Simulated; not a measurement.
## V_Br (site 2) in BaBr2 (Pnma), charge 0

Wanted: the geometry of V_Br (site 2) at charge 0 in BaBr2 (Pnma), and the states that it brings. We take a cell of 72 host atoms with 1 Br taken out.

Main program and level: unnamed code; plane-wave PAW DFT, PBEsol; relaxation and single points of a defect supercell.

### Step 1. The starting structure

The cell holds 71 atoms: 24 Ba and 47 Br. Cell: a = 16.302 Å, b = 14.718 Å, c = 9.828 Å, α = 90.0°, β = 90.0°, γ = 90.0°. It derives from BaBr2 (space group Pnma). Nearest the centre at fractional (0.514, 0.417, 0.169): Ba49 at 3.34 Å, Ba2 at 3.36 Å, Ba14 at 3.36 Å, Ba40 at 3.71 Å, Ba52 at 3.71 Å, Br45 at 3.76 Å, Br56 at 3.76 Å, Br11 at 3.81 Å.

Structure file:

```xyz
71
Lattice="16.3018 0.0000 0.0000 0.0000 14.7176 0.0000 0.0000 0.0000 9.8277" Properties=species:S:1:pos:R:3 pbc="T T T"
Ba    2.0172    1.2265    8.6719
Ba    6.1337    3.6794    1.1558
Ba    6.0927    1.2265    6.0697
Ba    2.0582    3.6794    3.7580
Br    0.2272    1.2265    1.6626
Br    7.9237    3.6794    8.1651
Br    4.3027    1.2265    3.2512
Br    3.8482    3.6794    6.5765
Br    2.9101    3.6794    0.6902
Br    5.2408    1.2265    9.1375
Br    6.9855    3.6794    4.2237
Br    1.1654    1.2265    5.6041
Ba    2.0172    6.1323    8.6719
Ba    6.1337    8.5853    1.1558
Ba    6.0927    6.1323    6.0697
Ba    2.0582    8.5853    3.7580
Br    0.2272    6.1323    1.6626
Br    7.9237    8.5853    8.1651
Br    4.3027    6.1323    3.2512
Br    3.8482    8.5853    6.5765
Br    2.9101    8.5853    0.6902
Br    5.2408    6.1323    9.1375
Br    6.9855    8.5853    4.2237
Br    1.1654    6.1323    5.6041
Ba    2.0172   11.0382    8.6719
Ba    6.1337   13.4911    1.1558
Ba    6.0927   11.0382    6.0697
Ba    2.0582   13.4911    3.7580
Br    0.2272   11.0382    1.6626
Br    7.9237   13.4911    8.1651
Br    4.3027   11.0382    3.2512
Br    3.8482   13.4911    6.5765
Br    2.9101   13.4911    0.6902
Br    5.2408   11.0382    9.1375
Br    6.9855   13.4911    4.2237
Br    1.1654   11.0382    5.6041
Ba   10.1681    1.2265    8.6719
Ba   14.2845    3.6794    1.1558
Ba   14.2435    1.2265    6.0697
Ba   10.2091    3.6794    3.7580
Br    8.3781    1.2265    1.6626
Br   16.0745    3.6794    8.1651
Br   12.4535    1.2265    3.2512
Br   11.9991    3.6794    6.5765
Br   11.0609    3.6794    0.6902
Br   13.3917    1.2265    9.1375
Br   15.1364    3.6794    4.2237
Br    9.3163    1.2265    5.6041
Ba   10.1681    6.1323    8.6719
Ba   14.2845    8.5853    1.1558
Ba   14.2435    6.1323    6.0697
Ba   10.2091    8.5853    3.7580
Br   16.0745    8.5853    8.1651
Br   12.4535    6.1323    3.2512
Br   11.9991    8.5853    6.5765
Br   11.0609    8.5853    0.6902
Br   13.3917    6.1323    9.1375
Br   15.1364    8.5853    4.2237
Br    9.3163    6.1323    5.6041
Ba   10.1681   11.0382    8.6719
Ba   14.2845   13.4911    1.1558
Ba   14.2435   11.0382    6.0697
Ba   10.2091   13.4911    3.7580
Br    8.3781   11.0382    1.6626
Br   16.0745   13.4911    8.1651
Br   12.4535   11.0382    3.2512
Br   11.9991   13.4911    6.5765
Br   11.0609   13.4911    0.6902
Br   13.3917   11.0382    9.1375
Br   15.1364   13.4911    4.2237
Br    9.3163   11.0382    5.6041
```

Known beforehand: the electronic dielectric constant, (3.83, 3.85, 3.88), and the static one, (11.30, 10.17, 11.19), from a response run on this crystal (DFPT, PBEsol) at that run's own cell.

The cell's shortest repeat is 9.8 Å.

Spin is on, and the cell's moment is fixed at 1 μB.

### Step 2. Geometry, PBEsol

Each atom starts 0.05 Å or so off its site in a random direction: a symmetric start keeps its symmetry, and would miss off-centre moves and Jahn–Teller distortions. Forces are taken at one point at (¼, ¼, ¼). The electron count is odd, so at least one spin is unpaired; this run locks the moment at 1 μB.

Input file q0_M1.relax/input.yaml:

```yaml
crystal:
  lattice:
    - [8.1508802, 0.0, 0.0]
    - [0.0, 4.90586537, 0.0]
    - [0.0, 0.0, 9.8277446]
  atoms:
    - { symbol: Ba, position: [0.24748418, 0.25, 0.88239027] }
    - { symbol: Ba, position: [0.75251582, 0.75, 0.11760973] }
    - { symbol: Ba, position: [0.74748418, 0.25, 0.61760973] }
    - { symbol: Ba, position: [0.25251582, 0.75, 0.38239027] }
    - { symbol: Br, position: [0.02787749, 0.25, 0.16917777] }
    - { symbol: Br, position: [0.97212251, 0.75, 0.83082223] }
    - { symbol: Br, position: [0.52787749, 0.25, 0.33082223] }
    - { symbol: Br, position: [0.47212251, 0.75, 0.66917777] }
    - { symbol: Br, position: [0.35702433, 0.75, 0.07022943] }
    - { symbol: Br, position: [0.64297567, 0.25, 0.92977057] }
    - { symbol: Br, position: [0.85702433, 0.75, 0.42977057] }
    - { symbol: Br, position: [0.14297567, 0.25, 0.57022943] }
  supercell: [2, 3, 1]
  defects: [{ vacancy: 52 }]
basis:
  ecutwfc: 420
  xc_grid: 2
hamiltonian:
  xc: pbesol
  pseudopotentials: { kind: paw, paw: { folder: soft_1 }, xc_functional: pbe }
kpoints:
  mp_grid: { grid: [1, 1, 1], shift: [0.25, 0.25, 0.25] }
magnetization:
  spin_polarized: true
  initial_magnetization: 1
  spin_locking: { lock_magnetization: hard }
scf:
  occupations: { method: fixed }
  max_iter: 100
output:
  forces: true
  charged_corrections: { epsilon: [3.83, 3.85, 3.88], static_epsilon: [11.3, 10.17, 11.19] }
relax:
  f_tol: 0.02
  max_steps: 80
  random_displacement: { amplitude: 0.05, seed: 1333 }
checkpoint:
  write: "../q0_M1.relax.run"
  compress: false
  write_wavefunctions: true
  write_every: 100000
```

Started as:

```
dft run input.yaml --threads 8 --pin off --max-ram 15073MiB --backend cpu --events-out ev --progress --plain --runs-dir out
```

Numbers of over 12 decimals in the logs are rounded to 6 here.

The log of the run:

```text
[... repeated set-up lines and file paths are left out, and long positions are rounded to six places ...]
Engine: dft, aarch64-unknown-linux-gnu
Pseudopotentials: kind: paw
Pseudopotential: Ba, paw, valence charge 10, recommended cutoff 420 eV (normal), soft_1/Ba.paw
Pseudopotential: Br, paw, valence charge 7, recommended cutoff 420 eV (normal), soft_1/Br.paw
Functional definition: PBEsol
  exchange = pbesol_x
  correlation = pbesol_c
Crystal: 71 atoms, lattice volume = 2357.899 Å³
Basis set: ecut = 420 eV, 46151 PW (Γ), exchange–correlation on 240×200×144 points (8 copies of the dense FFT grid, shifted against one another)
Bands: 356, of which v1, the nominal top of the filled ones, is band 285 counted from 1 (284 counted from 0)
Symmetry: 1 space group operations
k-points: 1
Non-local potential: Ba, projectors of the file, l = 0: 3, l = 1: 2, l = 2: 2, l = 3: 2
Non-local potential: Br, projectors of the file, l = 0: 2, l = 1: 2, l = 2: 2
PAW form: soft (Blöchl's): semilocal exchange-correlation on the pseudo side does not see the compensation charge
PAW frozen core: Ba, regenerated for the run's functional, and the local potential with it (the file was generated under x = pbe(κ = 0.804, μ = 0.219515), c = pbe(β = 0.066725))
PAW frozen core: Br, regenerated for the run's functional, and the local potential with it (the file was generated under x = pbe(κ = 0.804, μ = 0.219515), c = pbe(β = 0.066725))
PAW one-centre angular grid: Ba, 194 points (default); XC on 64 Gauss nodes
PAW one-centre angular grid: Br, 110 points (default); XC on 64 Gauss nodes
Initial density: superposition of atomic densities (chi_scale 0.1, normalization cell, long waves kept (reshape's long-wave potential 0.25 eV rms))
Starting moments: Σ|m| = 1 μB on 71 of 71 sites
Initial wavefunctions: pseudopotential atomic-orbital guess
Functional: x = pbesol(κ = 0.804, μ = 0.123457), c = pbesol(β = 0.046)
SCF iter   1: F=—  HF=-269508.826989 eV  |F-HF|=—  |Δ(HF+E_count)|=         —  Δρ=1.76e-2 (↑1.76e-2 ↓1.74e-2)  dr2=8.02e1  dr2_m=1.97e-2  M=1.000 μB ∫|m|=1.023 μB  β_m=0.30  ethr=3.10e-3  ⟨swp⟩=6.0  Hψ=2140  notcnv=0  defer=136
preconditioner: auto → Resta (q_TF=auto, 2.153 Å⁻¹)  ε∞=3.5  [insulator: Δε(μ)=1.037 eV  Ē_g=11.124 eV  n_scr=402 (ndim 8)  ℏωp=17.5 eV  f_vac=0.001  ε∞_Penn≈3.5]
spin=Collinear: Resta preconditioning applied to the charge; magnetization (m = ρ↑ − ρ↓) channel mixes plain (no charge-response kernel on spin).
SCF iter   2: F=—  HF=-269490.665667 eV  |F-HF|=—  |Δ(HF+E_count)|=    1.82e1  Δρ=1.05e-2 (↑1.05e-2 ↓1.04e-2)  dr2=2.97e1  dr2_m=1.14e-2  M=1.000 μB ∫|m|=1.019 μB  β_m=0.52  ethr=3.10e-3  ⟨swp⟩=3.5  Hψ=1066  notcnv=0  defer=138
SCF iter   3: F=—  HF=-269479.297727 eV  |F-HF|=—  |Δ(HF+E_count)|=    1.14e1  Δρ=2.74e-3 (↑2.69e-3 ↓2.74e-3)  dr2=1.57e0  dr2_m=9.25e-4  M=1.000 μB ∫|m|=1.060 μB  β_m=0.76  ethr=3.10e-3  ⟨swp⟩=4.5  Hψ=1413  notcnv=0  defer=136
SCF iter   4: F=—  HF=-269478.872240 eV  |F-HF|=—  |Δ(HF+E_count)|=   4.25e-1  Δρ=8.02e-4 (↑8.02e-4 ↓7.40e-4)  dr2=1.09e-1  dr2_m=6.90e-5  M=1.000 μB ∫|m|=1.034 μB  β_m=0.80  ethr=2.76e-4  ⟨swp⟩=5.5  Hψ=1209  notcnv=0  defer=139
SCF iter   5: F=—  HF=-269478.873369 eV  |F-HF|=—  |Δ(HF+E_count)|=   1.13e-3  Δρ=2.30e-4 (↑2.30e-4 ↓2.20e-4)  dr2=9.38e-3  dr2_m=6.50e-6  M=1.000 μB ∫|m|=1.026 μB  β_m=0.90  ethr=1.92e-5  ⟨swp⟩=6.0  Hψ=956  notcnv=0  defer=139
SCF iter   6: F=—  HF=-269478.875955 eV  |F-HF|=—  |Δ(HF+E_count)|=   2.59e-3  Δρ=5.42e-5 (↑5.38e-5 ↓5.42e-5)  dr2=4.96e-4  dr2_m=2.33e-7  M=1.000 μB ∫|m|=1.023 μB  β_m=0.95  ethr=1.65e-6  ⟨swp⟩=4.5  Hψ=1224  notcnv=0  defer=139
SCF iter   7: F=—  HF=-269478.876159 eV  |F-HF|=—  |Δ(HF+E_count)|=   2.05e-4  Δρ=1.09e-5 (↑1.02e-5 ↓1.09e-5)  dr2=1.46e-5  dr2_m=5.70e-8  M=1.000 μB ∫|m|=1.023 μB  β_m=0.97  ethr=8.71e-8  ⟨swp⟩=3.0  Hψ=1062  notcnv=0  defer=139
SCF iter   8: F=-269478.876176 eV  HF=-269478.876176 eV  |F-HF|=2.12e-7  |Δ(HF+E_count)|=   1.61e-5  Δρ=2.32e-6 (↑2.29e-6 ↓2.32e-6)  dr2=7.38e-7  dr2_m=1.00e-9  M=1.000 μB ∫|m|=1.022 μB  ethr=1.76e-9  ⟨swp⟩=3.5  Hψ=1831  notcnv=0
SCF 1 converged in 8 iterations: F = -269478.876176 eV  dr2 = 7.38e-7
  greatest PAW one-centre occupation: 0.955 electrons in one spin orbital (limit 2), on the Ba atom at site 13 (counted from 0), in its partial waves of l = 0
relax step   1: F+E_penalty+E_count = -269478.87617578 eV  Δ(F+E_penalty+E_count) = +0.000e0 eV  max|allowed force component| = 3.877e-1 eV/Å  Δτ_max = 0.0000 Å  (8 SCF iters, dr2 threshold 1.00e-5 eV, accepted)
[... the SCF cycles and remarks between the steps are left out from here to the last step ...]
relax step   2: F+E_penalty+E_count = -269479.10471721 eV  Δ(F+E_penalty+E_count) = -2.285e-1 eV  max|allowed force component| = 1.538e-1 eV/Å  Δτ_max = 0.1117 Å  (5 SCF iters, dr2 threshold 9.39e-6 eV, accepted)
relax step   3: F+E_penalty+E_count = -269479.15393884 eV  Δ(F+E_penalty+E_count) = -4.922e-2 eV  max|allowed force component| = 2.093e-2 eV/Å  Δτ_max = 0.0430 Å  (6 SCF iters, dr2 threshold 1.48e-6 eV, accepted)
SCF iter   1: F=—  HF=-269479.156872 eV  |F-HF|=—  |Δ(HF+E_count)|=         —  Δρ=1.19e-4 (↑1.19e-4 ↓1.18e-4)  dr2=2.99e-3  dr2_m=1.55e-6  M=1.000 μB ∫|m|=1.025 μB  β_m=0.30  ethr=8.16e-6  ⟨swp⟩=6.0  Hψ=1328  notcnv=0  defer=139
SCF iter   2: F=—  HF=-269479.156404 eV  |F-HF|=—  |Δ(HF+E_count)|=   4.67e-4  Δρ=8.06e-5 (↑8.06e-5 ↓8.00e-5)  dr2=1.31e-3  dr2_m=6.98e-7  M=1.000 μB ∫|m|=1.025 μB  β_m=0.59  ethr=5.25e-7  ⟨swp⟩=1.0  Hψ=760  notcnv=0  defer=139
SCF iter   3: F=—  HF=-269479.156044 eV  |F-HF|=—  |Δ(HF+E_count)|=   3.60e-4  Δρ=1.49e-5 (↑1.49e-5 ↓1.48e-5)  dr2=2.26e-5  dr2_m=1.66e-8  M=1.000 μB ∫|m|=1.025 μB  β_m=0.77  ethr=2.29e-7  ⟨swp⟩=2.0  Hψ=1012  notcnv=0  defer=139
SCF iter   4: F=—  HF=-269479.155330 eV  |F-HF|=—  |Δ(HF+E_count)|=   7.14e-4  Δρ=3.08e-6 (↑3.07e-6 ↓3.08e-6)  dr2=2.39e-6  dr2_m=1.66e-9  M=1.000 μB ∫|m|=1.025 μB  β_m=0.78  ethr=3.97e-9  ⟨swp⟩=2.0  Hψ=1013  notcnv=0  defer=134
SCF iter   5: F=—  HF=-269479.155330 eV  |F-HF|=—  |Δ(HF+E_count)|=   1.26e-8  Δρ=8.95e-7 (↑8.95e-7 ↓8.66e-7)  dr2=1.04e-7  dr2_m=2.80e-10  M=1.000 μB ∫|m|=1.025 μB  β_m=0.89  ethr=4.20e-10  ⟨swp⟩=2.5  Hψ=1011  notcnv=0  defer=134
SCF iter   6: F=-269479.155330 eV  HF=-269479.155330 eV  |F-HF|=2.21e-9  |Δ(HF+E_count)|=   7.43e-8  Δρ=2.29e-7 (↑2.25e-7 ↓2.29e-7)  dr2=6.47e-9  dr2_m=8.99e-12  M=1.000 μB ∫|m|=1.025 μB  ethr=1.76e-11  ⟨swp⟩=3.5  Hψ=1834  notcnv=0
SCF 4 converged in 6 iterations: F = -269479.155330 eV  dr2 = 6.47e-9
relax step   4: F+E_penalty+E_count = -269479.15533046 eV  Δ(F+E_penalty+E_count) = -1.392e-3 eV  max|allowed force component| = 4.657e-3 eV/Å  Δτ_max = 0.0141 Å  (6 SCF iters, accepted)
NSCF: frozen V_eff on 1 k-points
the band table was solved once a step of the walk had ended and its energy, with any forces and stress, was formed, with the checks that follow a solve (3386 applications of the Hamiltonian). They found nothing against the state; [...]
SCF converged after 6 iterations
Stability checked in part: among states of this total moment the steps that led to this state did not find it unstable. No probe was made; neither looks for a lower state of another moment (fixed_total_moment; see scf.lower_state_search)
Magnetization: 1.0000 μB (285.0000 up, 284.0000 down)
Absolute magnetization: 1.0275 μB (∫|ρ↑−ρ↓|, with the PAW one-centre terms)
Spin contamination: 0.0009 ħ² per cell (⟨S²⟩ above its minimum at these occupations)
Per-site moments (μB) at R_I (Å): [(0.000130034, 1.312493), (0.030465, 1.309267), (0.00173886, 1.314038), [... 68 left out ...]
Free energy (F): -269479.155330 eV
Harris-Foulkes:  -269479.155330 eV  (|F-HF|=2.21e-9)
Internal energy: -269479.155330 eV  (E = F + TS)
E sigma→0 (E₀):  -269479.155330 eV
Fermi energy:    7.908468 (↑ 7.908468, ↓ 4.265166) eV
--- Per-component energies (eV) ---
  E_band       = -1891.399272
  E_kinetic    = 10039.988012
  E_local      = -16152.613776  (includes V_loc(G=0)·N_el)
  E_nonlocal   = 4702.289834
  E_hartree    = 4519.521280
  E_xc         = -13908.344410
  E_vxc        = -8240.645632  (∫ρ·V_xc dr)
  E_paw        = -229284.592974  (= ΣΔE_a)
  E_vpaw       = -1279.460216  (= ΣTr[D̂ρ^β])
  E_aug_tail   = -0.000114  (compensation charges beyond the density's cutoff)
  E_ewald      = -29403.374415
  E_core_change = 7.971233  (= ΣΔE_core)
  E_smearing   = -0.000000  (= −TS)
  E_closure    = -0.000000  (closes the sum)
  Σ components = -269479.155330   (vs F -269479.155330, Δ=0.00e0)
--- Forces (eV/Å), atoms counted from 1 ---
  atom   1  Ba     0.00310624     0.00268744    -0.00099623
  atom   2  Ba    -0.00105789     0.00190567     0.00008823
  [... 8 atoms left out ...]
  atom  11  Br     0.00309633     0.00038497    -0.00015168
  [... 2 atoms left out ...]
  atom  14  Ba    -0.00119749    -0.00455279    -0.00090413
  [... 7 atoms left out ...]
  atom  22  Br     0.00131571    -0.00077205     0.00043326
  atom  23  Br     0.00067183     0.00124501    -0.00018942
  [... 16 atoms left out ...]
  atom  40  Ba    -0.00159185     0.00241302     0.00022256
  [... 4 atoms left out ...]
  atom  45  Br     0.00083412    -0.00080293     0.00078709
  [... 3 atoms left out ...]
  atom  49  Ba    -0.00310554    -0.00225819    -0.00099315
  [... 2 atoms left out ...]
  atom  52  Ba     0.00036637    -0.00277802     0.00126805
  [... 3 atoms left out ...]
  atom  56  Br     0.00144218     0.00247224    -0.00064040
  [... 15 atoms left out ...]
  max |Σ_I F_I| component: 1.17e-5 eV/Å
--- Band table (eV) ---
  k-point 0 ↑: bands = ["-21.3739", "-21.3713", "-21.3688", "-21.3681", [... 348 left out ...] "10.5824", "10.5867", "10.6161", "10.6334"]
  k-point 0 ↓: bands = ["-21.3735", "-21.3709", "-21.3687", "-21.3679", [... 348 left out ...] "10.5924", "10.5989", "10.6322", "10.6517"]
--- Relaxed structure (4 steps of the walk, 4 accepted, 0 SCFs on fresh bases) ---
  F+E_penalty+E_count = -269479.15533046 eV   max|allowed force component| = 4.657e-3 eV/Å
  atoms:
    - { symbol: Ba, position: [0.123286, 0.083712, 0.882026] }
    - { symbol: Ba, position: [0.375740, 0.248757, 0.115119] }
    [... 8 atoms left out ...]
    - { symbol: Br, position: [0.430737, 0.252320, 0.424882] }
    [... 2 atoms left out ...]
    - { symbol: Ba, position: [0.375720, 0.585289, 0.115420] }
    [... 7 atoms left out ...]
    - { symbol: Br, position: [0.322491, 0.417142, 0.929402] }
    - { symbol: Br, position: [0.430912, 0.581805, 0.425132] }
    [... 16 atoms left out ...]
    - { symbol: Ba, position: [0.628795, 0.248791, 0.386763] }
    [... 4 atoms left out ...]
    - { symbol: Br, position: [0.675162, 0.252612, 0.073080] }
    [... 3 atoms left out ...]
    - { symbol: Ba, position: [0.622606, 0.417028, 0.881000] }
    [... 2 atoms left out ...]
    - { symbol: Ba, position: [0.628937, 0.585227, 0.386845] }
    [... 3 atoms left out ...]
    - { symbol: Br, position: [0.675243, 0.581331, 0.073114] }
    [... 15 atoms left out ...]
```

The job ended after 3.6 min (8 threads of Arm Neoverse V1, shared host; peak memory 7.9 GiB; 28 min of CPU time).

Step by step:

| step | energy less that of the first step (eV) | largest force component (eV/Å) |
| --- | --- | --- |
| 1 | 0.0000 | 0.3877 |
| 2 | -0.2285 | 0.1538 |
| 3 | -0.2778 | 0.0209 |
| 4 | -0.2792 | 0.0047 |

The atoms that moved most (Å, from the sites as typed, ahead of the random displacement, the mean shift of all atoms taken out):

| atom | dx | dy | dz | length |
| --- | --- | --- | --- | --- |
| Br56 | -0.052 | -0.035 | 0.031 | 0.070 |
| Br45 | -0.054 | 0.033 | 0.031 | 0.070 |
| Ba52 | 0.045 | 0.022 | 0.047 | 0.068 |
| Ba40 | 0.042 | -0.023 | 0.046 | 0.067 |
| Br11 | 0.037 | 0.029 | -0.045 | 0.065 |
| Br23 | 0.040 | -0.028 | -0.043 | 0.065 |
| Br44 | 0.007 | -0.011 | 0.037 | 0.039 |
| Br55 | 0.009 | 0.008 | 0.037 | 0.039 |

The largest force component ends at 0.0047 eV/Å, within the tolerance of 0.02 eV/Å. The energy fell by 0.28 eV, counted from the randomly displaced start.

Neighbours of the ideal centre at the end:

| atom | distance (Å) |
| --- | --- |
| Ba49 | 3.341 |
| Ba2 | 3.386 |
| Ba14 | 3.393 |
| Br45 | 3.692 |
| Br56 | 3.699 |
| Br11 | 3.742 |
| Br23 | 3.751 |
| Ba40 | 3.766 |
| Ba52 | 3.774 |

(Part 1 of 2 ends here.)

[Logs are printed without paths, hosts, clocks, repeated set-up lines and the standing remarks that a program may print on its own settings, such as how far it seeks lower states.]

[Hosts, paths, dates, database ids (printed as entryN), source tags and the programs' standing remarks are cut or masked in the printed files.]

[A defect's name tells the site on which it was built; relaxed atoms can leave that site.]

[For some hosts the program warned that the k-mesh of the response run may be too coarse for force constants and the static dielectric constant; such warnings are not shown here.]
